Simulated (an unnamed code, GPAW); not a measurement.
# Cost against accuracy in the optics of PbSeS (model structure), part 2 of 2

How far do the settings move the optical read-outs of PbSeS (model structure)? The structure is a model built here, which may or may not match a known phase. The cell is first relaxed with the unnamed code.

GPAW 26.7.0; DFT, RPBE, plane-wave PAW (GPAW data sets), scalar-relativistic, RPA, optical limit.

So far. Step 3 (Ground state): There is a gap, 0.40 eV on this mesh (points off the mesh can give less), so no carriers' term is needed. Step 6 (Fewer bands): The static polarisability goes from 6.39 to 6.33 Å.

## (7) Scissors of 1.5 eV (continued)

The absorbance of the free sheet has structure finer than the step of the table below, so its rows give means over 0.5 eV, whole bins alone (the curve runs from 0 to 18.3 eV). Peaks (eV: height): base run 2.51: 15.5, 4.61: 17.4, 5.17: 11.2, 5.92: 12.0, 6.28: 16.7, 8.77: 10.1, 9.22: 9.34; scissors of 1.5 eV 3.30: 9.32, 4.02: 22.9, 6.12: 21.4, 7.79: 20.1, 10.31: 11.3.

The runs together. Table of absorbance of the free sheet by photon energy; means over each step:

| photon energy (eV) | base run (%) | scissors of 1.5 eV (%) |
| --- | --- | --- |
| 0.5 | 0.352 | 0.00472 |
| 1.0 | 1.74 | 0.0217 |
| 1.5 | 3.44 | 0.0773 |
| 2.0 | 3.75 | 1.22 |
| 2.5 | 11.1 | 4.31 |
| 3.0 | 7.03 | 6.69 |
| 3.5 | 6.63 | 6.49 |
| 4.0 | 9.67 | 16.7 |
| 4.5 | 14.7 | 10.4 |
| 5.0 | 10.1 | 9.36 |
| 5.5 | 7.88 | 13.0 |
| 6.0 | 11.4 | 18.7 |
| 6.5 | 11.2 | 12.8 |
| 7.0 | 4.85 | 9.92 |
| 7.5 | 2.92 | 14.0 |
| 8.0 | 2.70 | 13.7 |
| 8.5 | 5.52 | 5.95 |
| 9.0 | 8.56 | 3.55 |
| 9.5 | 6.24 | 3.24 |
| 10.0 | 4.93 | 6.48 |
| 10.5 | 4.36 | 9.94 |
| 11.0 | 4.71 | 7.25 |
| 11.5 | 4.54 | 5.73 |
| 12.0 | 3.54 | 5.00 |
| 12.5 | 4.06 | 5.40 |
| 13.0 | 4.12 | 5.17 |
| 13.5 | 4.55 | 4.02 |
| 14.0 | 4.41 | 4.60 |
| 14.5 | 3.52 | 4.66 |
| 15.0 | 3.07 | 5.12 |
| 15.5 | 2.65 | 4.99 |
| 16.0 | 2.52 | 3.98 |
| 16.5 | 2.26 | 3.46 |
| 17.0 | 1.96 | 2.98 |
| 17.5 | 2.12 | 2.83 |
| 18.0 | 2.47 | 2.52 |

The static polarisability goes from 6.39 to 3.94 Å.

## (8) Another setting tried

In this try the input is made faulty on purpose, to show what that does.

Input file df.py:

```python
from gpaw.response.df import DielectricFunction

df = DielectricFunction('full.gpw', frequencies={'type': 'nonlinear', 'domega0': 0.03, 'omega2': 8},
                        ecut=50,
                        eta=0.05,
                        nbands=114,
                        truncation='2D',
                        txt='df.txt')
for direction in ['x']:
    df.get_polarizability(xc='RPA', direction=direction, filename=f'df_{direction}.csv')
```

Started as:

```sh
$ OMP_NUM_THREADS=1 python df.py
```

Numbers of over 12 decimals in the logs are rounded to 6 here.

The log of the run:

```text

--- standard output ---
[traceback left out]
AssertionError: (114, 60)
```

The run ended with an error.

The fault put into the input: more bands than the ground-state file holds.

The base run's input doesn't have this fault.

## (9) Broadening, 0.5 eV

Only the lines' width or shape changes, not the transitions.

df.py, as its differences from that of step 8:

```diff
@@ -4,4 +4,4 @@
                         ecut=50,
-                        eta=0.05,
-                        nbands=114,
+                        eta=0.5,
+                        nbands=54,
                         truncation='2D',
```

Started as:

```sh
$ OMP_NUM_THREADS=1 python df.py
```

The log of the run:

```text
Using integrator: PointIntegrator
NonLinearFrequencyDescriptor(from 0.000 to 36.497 eV, 422 points)
Nonperiodic BCs:  [False False  True]
Using integrator: PointIntegrator
NonLinearFrequencyDescriptor(from 0.000 to 36.497 eV, 422 points)
Nonperiodic BCs:  [False False  True]

Calculating chi0 body with:
    Ground state adapter containing:
    Number of spins: 1
    Number of kpoints: 324
    Number of irreducible kpoints: 37
    Number of completely occupied states: 13
    Number of partially occupied states: 13

    Linear response parametrization:
    q_c: [0.0, 0.0, 0.0]
[...]
Calculating chi0 optical extensions with:
    Ground state adapter containing:
    Number of spins: 1
    Number of kpoints: 324
    Number of irreducible kpoints: 37
    Number of completely occupied states: 13
    Number of partially occupied states: 13

    Linear response parametrization:
    Number of frequency points: 422
    Planewave cutoff: 50.0
    Number of bands: 54
    Number of planewaves: 201
    Broadening (eta): 0.5
Integrating chi0 head and wings.

Symmetries of q_c:
    Direct symmetries (Uq -> q): 6
    Indirect symmetries (TUq -> q): 6
In total 12 allowed symmetries.

37 groups of equivalent kpoints. 88.580247% reduction.

Integral kind: spectral function wings
```

Numbers from this step:

* static polarisability along x: 5.862 Å

The absorbance of the free sheet has structure finer than the step of the table below, so its rows give means over 0.5 eV, whole bins alone (the curve runs from 0 to 18.3 eV). Peaks (eV: height): base run 2.51: 15.5, 4.61: 17.4, 5.17: 11.2, 5.92: 12.0, 6.28: 16.7, 8.77: 10.1, 9.22: 9.34; broadening, 0.5 eV 4.56: 10.6, 9.02: 6.61.

The runs together. Table of absorbance of the free sheet by photon energy; means over each step:

```csv
photon energy (eV),base run (%),"broadening, 0.5 eV (%)"
0.5,0.352,0.343
1.0,1.74,1.32
1.5,3.44,2.71
2.0,3.75,4.40
2.5,11.1,6.62
3.0,7.03,7.08
3.5,6.63,7.38
4.0,9.67,8.99
4.5,14.7,10.4
5.0,10.1,9.80
5.5,7.88,9.22
6.0,11.4,9.68
6.5,11.2,8.94
7.0,4.85,6.61
7.5,2.92,5.07
8.0,2.70,4.77
8.5,5.52,5.68
9.0,8.56,6.54
9.5,6.24,6.14
10.0,4.93,5.45
10.5,4.36,4.95
11.0,4.71,4.76
11.5,4.54,4.53
12.0,3.54,4.23
12.5,4.06,4.20
13.0,4.12,4.27
13.5,4.55,4.30
14.0,4.41,4.12
14.5,3.52,3.73
15.0,3.07,3.33
15.5,2.65,3.03
16.0,2.52,2.81
16.5,2.26,2.61
17.0,1.96,2.48
17.5,2.12,2.52
18.0,2.47,2.69
```

The static polarisability goes from 6.39 to 5.86 Å.

## (10) Runs side by side

Missteps, static runs and runs along another axis are left out of this table.

Results by setting:

```csv
no.,run,static polarisability along x (Å)
1,"dielectric function, RPA",6.389
2,fewer bands,6.332
3,scissors of 1.5 eV,3.944
4,"broadening, 0.5 eV",5.862
```

## (11) Results

| Item | Value |
| --- | --- |
| static polarisability along x | 6.39 Å |

The static polarisability, missteps apart, moves most in “scissors of 1.5 eV” (-38 %) and “broadening, 0.5 eV” (-8 %). It changes by under 1 % in “fewer bands”. On the mesh the gap is 0.33 eV and the least direct gap 0.60 eV, so on this mesh the band edges lie at different points. Across the runs of step 10 the static polarisability along x runs from 3.94 Å (scissors of 1.5 eV) to 6.39 Å (dielectric function, RPA). Excitons and phonon-assisted transitions are missing; RPBE gaps are as a rule too small, which pulls the onset down and the polarisability up, while the missing spin-orbit coupling works the other way with such heavy atoms. Spin-orbit coupling is left out although heavy atoms are present. The curves end at 18 eV, about where the summed bands run out. GPAW gives the polarisability directly, with the Coulomb interaction cut off across the sheet. In the base run the sum runs over mesh points 0.10 Å⁻¹ apart with no interpolation, so peaks are partly noise of the mesh; over so small a direct gap single mesh points weigh heavily, so ε∞, n and their changes from run to run can be far off.

[Machine, clock and banner lines and Python warnings are left out of the logs.]

[Logs are printed without paths, hosts, clocks, repeated set-up lines and the standing remarks that a program may print on its own settings, such as how far it seeks lower states.]

[Hosts, paths, dates, database ids (printed as entryN), source tags and the programs' standing remarks are cut or masked in the printed files.]
